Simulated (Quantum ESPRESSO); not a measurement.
# PtSe2: valence-band photoemission, part 10 of 16

Aim: the valence spectrum of PtSe2 from He I to hard X-rays, and which orbitals make each feature.

From the literature, measured:
- Band energy, bulk type-II Dirac point on Gamma-A at kz = 0.37 c*, against Fermi level: -1.48 eV (ARPES; single crystal cleaved in situ; 20 K). “Experimental evidence of type-II Dirac fermions in PtSe2”, 2017, arxiv:1703.04242.

Quantum ESPRESSO 7.5; DFT, PBE, plane waves, ultrasoft GBRV pseudopotentials, scalar-relativistic (the session's first sound run).

So far. Step 6 (With spin–orbit coupling: self-consistent run): The run ends at a pressure of 7.50 GPa, with forces up to 0.58 eV/Å. Step 10 (Another volume: self-consistent run): The run ends at a pressure of 1.67 GPa, with forces up to 0.086 eV/Å.

The database entry behind the starting cell has ideal inner coordinates that were not refined, so it need not match the best structure at ambient conditions.

## 12. Projected DOS and spectra

projwfc.x splits the states by atom and shell, which the spectra need, since each shell has its own cross section.

Input file projwfc.in:

```
&projwfc
  prefix = 'pes'
  outdir = './tmp'
  filpdos = 'pes'
  ngauss = 0
  degauss = 0.00735
  DeltaE = 0.05
  Emin = -17.46
  Emax = 22.54
/
```

Started as:

```bash
$ OMP_NUM_THREADS=1 mpirun -n 4 projwfc.x -nk 4 -in projwfc.in > projwfc.out
```

Output:

```text
[banner, memory and clock lines left out]
Program PROJWFC v.7.5 starts

          URL

     ./tmp/pes.save/

     IMPORTANT: XC functional enforced from input :
     Exchange-correlation= PBE
                           (   1   4   3   4   0   0   0)
     Any further DFT definition will be discarded
     Please, verify this is what you really want

     G-vector sticks info

     negative rho (up, down):  1.734E-01 0.000E+00

     Gaussian broadening (read from input): ngauss,degauss=   0    0.007350

     Calling projwave ....

  Problem Sizes
  natomwfc =           20
  nbnd     =           24
  nkstot   =          131
  npwx     =         1840
  nkb      =           54

     Atomic states used for projection
     (read from pseudopotential files):

     state #   1: atom   1 (Pt ), wfc  1 (l=1 m= 1)
     state #   2: atom   1 (Pt ), wfc  1 (l=1 m= 2)
     state #   3: atom   1 (Pt ), wfc  1 (l=1 m= 3)
     state #   4: atom   1 (Pt ), wfc  2 (l=2 m= 1)
     state #   5: atom   1 (Pt ), wfc  2 (l=2 m= 2)
     state #   6: atom   1 (Pt ), wfc  2 (l=2 m= 3)
     state #   7: atom   1 (Pt ), wfc  2 (l=2 m= 4)
     state #   8: atom   1 (Pt ), wfc  2 (l=2 m= 5)
     state #   9: atom   1 (Pt ), wfc  3 (l=0 m= 1)
     state #  10: atom   1 (Pt ), wfc  4 (l=1 m= 1)
     state #  11: atom   1 (Pt ), wfc  4 (l=1 m= 2)
     state #  12: atom   1 (Pt ), wfc  4 (l=1 m= 3)
     state #  13: atom   2 (Se ), wfc  1 (l=0 m= 1)
     state #  14: atom   2 (Se ), wfc  2 (l=1 m= 1)
     state #  15: atom   2 (Se ), wfc  2 (l=1 m= 2)
     state #  16: atom   2 (Se ), wfc  2 (l=1 m= 3)
     state #  17: atom   3 (Se ), wfc  1 (l=0 m= 1)
     state #  18: atom   3 (Se ), wfc  2 (l=1 m= 1)
     state #  19: atom   3 (Se ), wfc  2 (l=1 m= 2)
     state #  20: atom   3 (Se ), wfc  2 (l=1 m= 3)

 k =   0.0000000000  0.0000000000  0.0000000000
==== e(   1) =   -43.18457 eV ====
     psi = 0.496*[#   2]+0.496*[#   3]+0.002*[#  11]+0.002*[#  12]
    |psi|^2 = 1.000
==== e(   2) =   -43.18457 eV ====
     psi = 0.496*[#   2]+0.496*[#   3]+0.002*[#  11]+0.002*[#  12]
    |psi|^2 = 1.000
==== e(   3) =   -43.09686 eV ====
     psi = 0.998*[#   1]
    |psi|^2 = 1.000
==== e(   4) =    -4.85297 eV ====
     psi = 0.331*[#  13]+0.331*[#  17]+0.329*[#   9]+0.004*[#   4]+0.002*[#  14]
          +0.002*[#  18]
    |psi|^2 = 0.999
==== e(   5) =    -2.25303 eV ====
     psi = 0.403*[#  13]+0.403*[#  17]+0.190*[#  10]+0.002*[#   1]+0.001*[#  14]
          +0.001*[#  18]
    |psi|^2 = 0.999
==== e(   6) =     3.65843 eV ====
     psi = 0.319*[#  14]+0.319*[#  18]+0.300*[#   4]+0.021*[#  13]+0.021*[#  17]
          +0.018*[#   9]
    |psi|^2 = 0.998
==== e(   7) =     4.34777 eV ====
     psi = 0.262*[#   7]+0.262*[#   8]+0.085*[#   5]+0.085*[#   6]+0.075*[#  15]
          +0.075*[#  16]+0.075*[#  19]+0.075*[#  20]
    |psi|^2 = 0.996
==== e(   8) =     4.34777 eV ====
     psi = 0.262*[#   7]+0.262*[#   8]+0.085*[#   5]+0.085*[#   6]+0.075*[#  15]
          +0.075*[#  16]+0.075*[#  19]+0.075*[#  20]
    |psi|^2 = 0.996
==== e(   9) =     6.71281 eV ====
     psi = 0.371*[#   5]+0.371*[#   6]+0.126*[#   7]+0.126*[#   8]
    |psi|^2 = 0.995
==== e(  10) =     6.71281 eV ====
     psi = 0.371*[#   5]+0.371*[#   6]+0.126*[#   7]+0.126*[#   8]
    |psi|^2 = 0.995
==== e(  11) =     8.04723 eV ====
     psi = 0.666*[#   4]+0.111*[#  14]+0.111*[#  18]+0.077*[#   9]+0.014*[#  13]
          +0.014*[#  17]
    |psi|^2 = 0.993
==== e(  12) =     9.49030 eV ====
     psi = 0.232*[#  15]+0.232*[#  16]+0.232*[#  19]+0.232*[#  20]+0.034*[#  11]
          +0.034*[#  12]
    |psi|^2 = 0.996
==== e(  13) =     9.49030 eV ====
     psi = 0.232*[#  15]+0.232*[#  16]+0.232*[#  19]+0.232*[#  20]+0.034*[#  11]
          +0.034*[#  12]
    |psi|^2 = 0.996
==== e(  14) =    10.90478 eV ====
     psi = 0.491*[#  14]+0.491*[#  18]+0.008*[#  10]
    |psi|^2 = 0.991
==== e(  15) =    11.91689 eV ====
     psi = 0.173*[#  15]+0.173*[#  16]+0.173*[#  19]+0.173*[#  20]+0.107*[#   7]
          +0.107*[#   8]+0.039*[#   5]+0.039*[#   6]
    |psi|^2 = 0.984
==== e(  16) =    11.91689 eV ====
     psi = 0.173*[#  15]+0.173*[#  16]+0.173*[#  19]+0.173*[#  20]+0.107*[#   7]
          +0.107*[#   8]+0.039*[#   5]+0.039*[#   6]
    |psi|^2 = 0.984
[...]
psi = 0.682*[#  10]+0.081*[#  13]+0.081*[#  17]+0.005*[#  14]+0.005*[#  18]

[...]
psi = 0.562*[#   9]+0.129*[#  13]+0.129*[#  17]+0.064*[#  14]+0.064*[#  18]
          +0.021*[#   4]
[...]
psi = 0.361*[#  11]+0.361*[#  12]+0.013*[#  15]+0.013*[#  16]+0.013*[#  19]
          +0.013*[#  20]+0.002*[#   2]+0.002*[#   3]
[...]
psi = 0.361*[#  11]+0.361*[#  12]+0.013*[#  15]+0.013*[#  16]+0.013*[#  19]
          +0.013*[#  20]+0.002*[#   2]+0.002*[#   3]
[...]
psi = 0.003*[#   4]+0.001*[#  14]+0.001*[#  18]
[...]
psi = 0.003*[#   7]+0.003*[#   8]
[...]
psi = 0.003*[#   7]+0.003*[#   8]
[...]
psi = 0.066*[#  11]+0.066*[#  12]+0.003*[#  15]+0.003*[#  16]+0.003*[#  19]
          +0.003*[#  20]
[...]
k =   0.0000000000  0.0000000000  0.0919596997
[...]
psi = 0.496*[#   2]+0.496*[#   3]+0.002*[#  11]+0.002*[#  12]
[...]
psi = 0.496*[#   2]+0.496*[#   3]+0.002*[#  11]+0.002*[#  12]
[...]
psi = 0.998*[#   1]
[...]
psi = 0.324*[#  13]+0.324*[#  17]+0.311*[#   9]+0.023*[#  10]+0.007*[#  14]
          +0.007*[#  18]+0.005*[#   4]
[...]
+0.004*[#  18]+0.002*[#   1]
[...]
+0.017*[#   9]+0.003*[#  10]
[...]
+0.075*[#  16]+0.075*[#  19]+0.075*[#  20]
[...]
+0.075*[#  16]+0.075*[#  19]+0.075*[#  20]
[...]
psi = 0.369*[#   5]+0.369*[#   6]+0.128*[#   7]+0.128*[#   8]
[...]
psi = 0.369*[#   5]+0.369*[#   6]+0.128*[#   7]+0.128*[#   8]
[...]
+0.014*[#  17]+0.003*[#  10]
[...]
+0.031*[#  12]+0.001*[#   7]+0.001*[#   8]
[...]
+0.031*[#  12]+0.001*[#   7]+0.001*[#   8]
[...]
+0.011*[#  10]+0.004*[#   4]
[...]
+0.104*[#   8]+0.040*[#   5]+0.040*[#   6]+0.002*[#  11]+0.002*[#  12]

[...]
+0.104*[#   8]+0.040*[#   5]+0.040*[#   6]+0.002*[#  11]+0.002*[#  12]

[...]
+0.015*[#  18]
[...]
+0.034*[#  10]+0.023*[#   4]
[...]
k =   0.0000000000  0.0962250449  0.1839193995
[...]
psi = 0.998*[#   1]
[...]
+0.024*[#  12]+0.015*[#  14]+0.015*[#  18]+0.005*[#   4]
[...]
+0.002*[#   1]+0.001*[#   4]+0.001*[#  11]+0.001*[#  12]
[...]
+0.032*[#  20]+0.030*[#  13]+0.030*[#  17]+0.006*[#   9]
[...]
+0.024*[#  17]+0.002*[#   9]+0.001*[#  14]+0.001*[#  18]
[...]
k =   0.0000000000  0.0962250449  0.2758790992
[...]
psi = 0.997*[#   1]
[...]
+0.026*[#  18]+0.021*[#  11]+0.021*[#  12]+0.007*[#   4]
[...]
+0.006*[#  15]+0.006*[#  16]+0.006*[#  19]+0.006*[#  20]
[...]
k =   0.0000000000  0.0962250449 -0.3678387989
[...]
psi = 0.997*[#   1]+0.001*[#  10]
[...]
+0.002*[#  14]+0.002*[#  18]+0.001*[#  13]+0.001*[#  17]
[...]
psi = 0.001*[#   7]+0.001*[#   8]
[...]
k =   0.0000000000  0.1924500898  0.0000000000
[...]
psi = 0.498*[#   2]+0.498*[#   3]
[...]
psi = 0.997*[#   1]
[...]
+0.010*[#  13]+0.010*[#  17]+0.002*[#  11]+0.002*[#  12]
[...]
+0.001*[#  19]+0.001*[#  20]+0.001*[#   7]+0.001*[#   8]
[...]
k =   0.0000000000  0.1924500898  0.0919596997
[...]
psi = 0.497*[#   2]+0.497*[#   3]
[...]
psi = 0.997*[#   1]
[...]
+0.009*[#  13]+0.009*[#  17]+0.002*[#  11]+0.002*[#  12]
[...]
k =   0.0000000000  0.1924500898  0.1839193995
[...]
psi = 0.497*[#   2]+0.497*[#   3]
[...]
psi = 0.997*[#   1]
[...]
+0.006*[#  17]+0.004*[#  11]+0.004*[#  12]+0.002*[#  10]
[...]
+0.002*[#  13]+0.002*[#  17]+0.001*[#  14]+0.001*[#  18]
[...]
k =   0.0000000000  0.1924500898  0.2758790992
[...]
psi = 0.497*[#   2]+0.497*[#   3]
[...]
psi = 0.997*[#   1]
[...]
k =   0.0000000000  0.1924500898 -0.3678387989
[...]
psi = 0.497*[#   2]+0.497*[#   3]
[...]
psi = 0.496*[#   2]+0.496*[#   3]+0.003*[#  11]+0.003*[#  12]
[...]
psi = 0.997*[#   1]
[...]
psi = 0.001*[#   7]+0.001*[#   8]
[...]
k =   0.0000000000  0.2886751346  0.0000000000
[...]
psi = 0.497*[#   2]+0.497*[#   3]
[...]
psi = 0.995*[#   1]
[...]
psi = 0.007*[#   9]+0.002*[#  14]+0.002*[#  18]+0.001*[#   4]
[...]
k =   0.0000000000  0.2886751346  0.0919596997
[...]
psi = 0.497*[#   2]+0.497*[#   3]+0.001*[#  14]+0.001*[#  18]
[...]
psi = 0.996*[#   1]
[...]
k =   0.0000000000  0.2886751346  0.1839193995
[...]
psi = 0.497*[#   2]+0.497*[#   3]+0.001*[#  14]+0.001*[#  18]
[...]
psi = 0.996*[#   1]
[...]
k =   0.0000000000  0.2886751346  0.2758790992
[...]
psi = 0.497*[#   2]+0.497*[#   3]+0.001*[#  14]+0.001*[#  18]
[...]
psi = 0.996*[#   1]
[...]
==== e(  15) =    10.72106 eV ===
[... cut ...]
psi|^2 = 0.996
[...]
+0.009*[#  12]+0.004*[#  13]+0.004*[#  17]
[...]
k =  -0.0833333333  0.4330127020 -0.1839193995
[...]
psi = 0.496*[#   2]+0.496*[#   3]+0.002*[#  14]+0.002*[#  18]
[...]
+0.001*[#  16]+0.001*[#  19]+0.001*[#  20]
[...]
+0.001*[#   6]+0.001*[#   2]+0.001*[#   3]
[...]
+0.004*[#  13]+0.004*[#  17]+0.002*[#   5]+0.002*[#   6]
[...]
+0.022*[#  18]+0.010*[#   9]+0.001*[#   5]+0.001*[#   6]
[...]
+0.003*[#  15]+0.003*[#  16]+0.003*[#  19]+0.003*[#  20]
[...]
+0.002*[#  19]+0.002*[#  20]+0.001*[#  10]
[...]
k =  -0.0833333333  0.4330127020 -0.2758790992
[...]
psi = 0.496*[#   2]+0.496*[#   3]+0.002*[#  14]+0.002*[#  18]
[...]
+0.001*[#  16]+0.001*[#  19]+0.001*[#  20]
[...]
+0.003*[#  20]+0.001*[#   4]+0.001*[#   2]+0.001*[#   3]
[...]
+0.009*[#  13]+0.009*[#  17]
[...]
+0.002*[#  11]+0.002*[#  12]
[...]
+0.006*[#  12]+0.002*[#  10]
[...]
+0.011*[#  12]+0.005*[#   9]
[...]
+0.035*[#  11]+0.035*[#  12]+0.006*[#   4]
[...]
+0.004*[#   6]
[...]
+0.006*[#  12]
[...]
+0.001*[#  12]
[...]
+0.002*[#   8]
[...]
+0.028*[#  14]+0.028*[#  18]+0.005*[#   7]+0.005*[#   8]
[...]
+0.009*[#  20]+0.003*[#   9]
[...]
+0.001*[#  14]+0.001*[#  18]+0.001*[#   5]+0.001*[#   6]
[...]
+0.016*[#  18]+0.002*[#   9]+0.002*[#   5]+0.002*[#   6]
[...]
+0.001*[#  17]
[...]
+0.002*[#  18]+0.001*[#  10]
[...]
k =  -0.0833333333  0.5292377468 -0.0919596997
[...]
psi = 0.496*[#   2]+0.496*[#   3]+0.002*[#  14]+0.002*[#  18]
[...]
+0.001*[#  16]+0.001*[#  19]+0.001*[#  20]
    |psi|^2 = 1.000
==== e(   3) =   -43.09550 eV ====
     psi = 0.992*[#   1]+0.002*[#  10]+0.001*[#  15]+0.001*[#  16]+0.001*[#  19]
          +0.001*[#  20]
    |psi|^2 = 1.000
==== e(   4) =    -3.17459 eV ====
     psi = 0.334*[#  13]+0.334*[#  17]+0.141*[#  11]+0.141*[#  12]+0.012*[#   9]
[...]
+0.001*[#   3]+0.001*[#  14]+0.001*[#  18]
    |psi|^2 = 0.999
==== e(   5) =    -3.01191 eV ====
     psi = 0.393*[#  13]+0.393*[#  17]+0.036*[#   5]+0.036*[#   6]+0.032*[#   7]
[...]
+0.003*[#  16]+0.003*[#  19]+0.003*[#  20]+0.002*[#  10]+0.002*[#  14]
          +0.002*[#  18]
    |psi|^2 = 1.000
==== e(   6) =     3.61168 eV ====
     psi = 0.177*[#   9]+0.134*[#  15]+0.134*[#  16]+0.134*[#  19]+0.134*[#  20]
          +0.088*[#   5]+0.088*[#   6]+0.023*[#   7]+0.023*[#   8]+0.012*[#  13]
          +0.012*[#  14]+0.012*[#  17]+0.012*[#  18]+0.003*[#  10]+0.003*[#  11]
          +0.003*[#  12]
    |psi|^2 = 0.994
==== e(   7) =     4.88610 eV ====
     psi = 0.280*[#   5]+0.280*[#   6]+0.077*[#  15]+0.077*[#  16]+0.077*[#  19]
          +0.077*[#  20]+0.051*[#   7]+0.051*[#   8]+0.009*[#  11]+0.009*[#  12]
          +0.003*[#  14]+0.003*[#  18]+0.002*[#  10]+0.002*[#   4]
    |psi|^2 = 0.997
==== e(   8) =     5.52317 eV ====
     psi = 0.246*[#   4]+0.183*[#   7]+0.183*[#   8]+0.120*[#  14]+0.120*[#  18]
          +0.019*[#  15]+0.019*[#  16]+0.019*[#  19]+0.019*[#  20]+0.016*[#  13]
          +0.016*[#  17]+0.011*[#   9]+0.009*[#  10]+0.005*[#   5]+0.005*[#   6]
          +0.003*[#  11]+0.003*[#  12]
    |psi|^2 = 0.995
==== e(   9) =     5.98935 eV ====
     psi = 0.148*[#  14]+0.148*[#  18]+0.102*[#   7]+0.102*[#   8]+0.072*[#  15]
          +0.072*[#  16]+0.072*[#  19]+0.072*[#  20]+0.049*[#   9]+0.047*[#  10]
          +0.029*[#  11]+0.029*[#  12]+0.022*[#  13]+0.022*[#  17]+0.005*[#   4]
          +0.001*[#   2]+0.001*[#   3]
    |psi|^2 = 0.994
==== e(  10) =     6.54193 eV ====
     psi = 0.123*[#  15]+0.123*[#  16]+0.123*[#  19]+0.123*[#  20]+0.119*[#   5]
          +0.119*[#   6]+0.036*[#  11]+0.036*[
```

Run time: 1.5 s. Hardware: 4 MPI ranks of Arm Neoverse V2, shared host.

Numbers from this step:

- share of occupied states in no projected shell: 0.0037 of the occupied states in the window
- DOS at the Fermi level: 0.7171 states/eV/cell

The DOS has structure finer than the step of the table below, so its rows give means over 1 eV, whole bins alone (the curve runs from -17.1 to 9.42 eV). Peaks (eV: height): total -13.5: 4.71, -5.9: 4.82, -4.4: 4.74, -3.3: 7.29; Pt 5d -5.9: 2.64, -4.4: 2.86, -3.3: 5.62, 1.5: 0.793; Se 4p -6.6: 1.60, -6.0: 1.95, -1.8: 2.02, 1.5: 2.1; Pt 6p -13.6: 0.740, 7.2: 0.706, 8.0: 0.856, 9.0: 0.701; Se 4s -13.5: 3.57.

Table of DOS by E, zero at the Fermi level; means over each step; values in states/eV/cell:

```
E (eV)   total    Pt 5d   Se 4p   Pt 6p   Se 4s    Pt 6s
   -16  7.2e-4        0  6.7e-6  2.5e-5  4.6e-4   2.2e-4
   -15   0.513  0.00357  0.0161  0.0925   0.309   0.0910
   -14    2.11    0.117  0.0287   0.408    1.48   0.0754
   -13    1.38    0.104  0.0116   0.186    1.07  0.00783
   -12       0        0       0       0  3.6e-6        0
   -11       0        0       0       0       0        0
   -10       0        0       0       0       0        0
    -9       0        0       0       0       0        0
    -8  4.6e-4   9.9e-5  2.7e-4       0  5.0e-6   7.3e-5
    -7    1.20    0.300   0.680  0.0269  0.0265    0.164
    -6    3.75     1.82    1.59   0.164  0.0629    0.101
    -5    2.56     1.26    1.01  0.0919  0.0917   0.0907
    -4    2.70     1.77   0.735  0.0831  0.0555   0.0440
    -3    3.59     2.21    1.04   0.127  0.0695    0.127
    -2    2.73    0.908    1.57   0.153  0.0575   0.0196
    -1    1.25    0.220   0.897  0.0830  0.0318  0.00786
     0   0.838    0.238   0.500  0.0303  0.0533  0.00541
     1    2.26    0.636    1.42  0.0652  0.0815   0.0206
     2    1.13    0.290   0.780  0.0197  0.0188  0.00508
     3  4.2e-5        0  3.4e-6  2.6e-5  6.2e-6        0
     4   0.681   0.0131   0.167  0.0833  0.0343    0.284
     5    1.59   0.0243   0.364   0.293  0.0893    0.593
     6    1.17   0.0110   0.171   0.460   0.119    0.122
     7    1.54  0.00827   0.118   0.589  0.0827   0.0287
     8    2.28   0.0102   0.181   0.669  0.0684   0.0336
```

The two runs compared:

```
                               quantity  this run  base run  difference
DOS at the Fermi level (states/eV/cell)    0.7171    0.7264    -0.00930
```

[end of part 10 of 16]

[Logs are printed without paths, hosts, clocks, repeated set-up lines and the standing remarks that a program may print on its own settings, such as how far it seeks lower states.]

[Hosts, paths, dates, database ids (printed as entryN), source tags and the programs' standing remarks are cut or masked in the printed files.]

[Maps of the electrostatic potential energy from the unnamed code leave out the sawtooth potential of an applied field or a dipole correction, so their vacuum need not be flat; work functions include it.]

[Peak lists hold at most the 14 tallest peaks of each spectrum; further lines can be left out.]
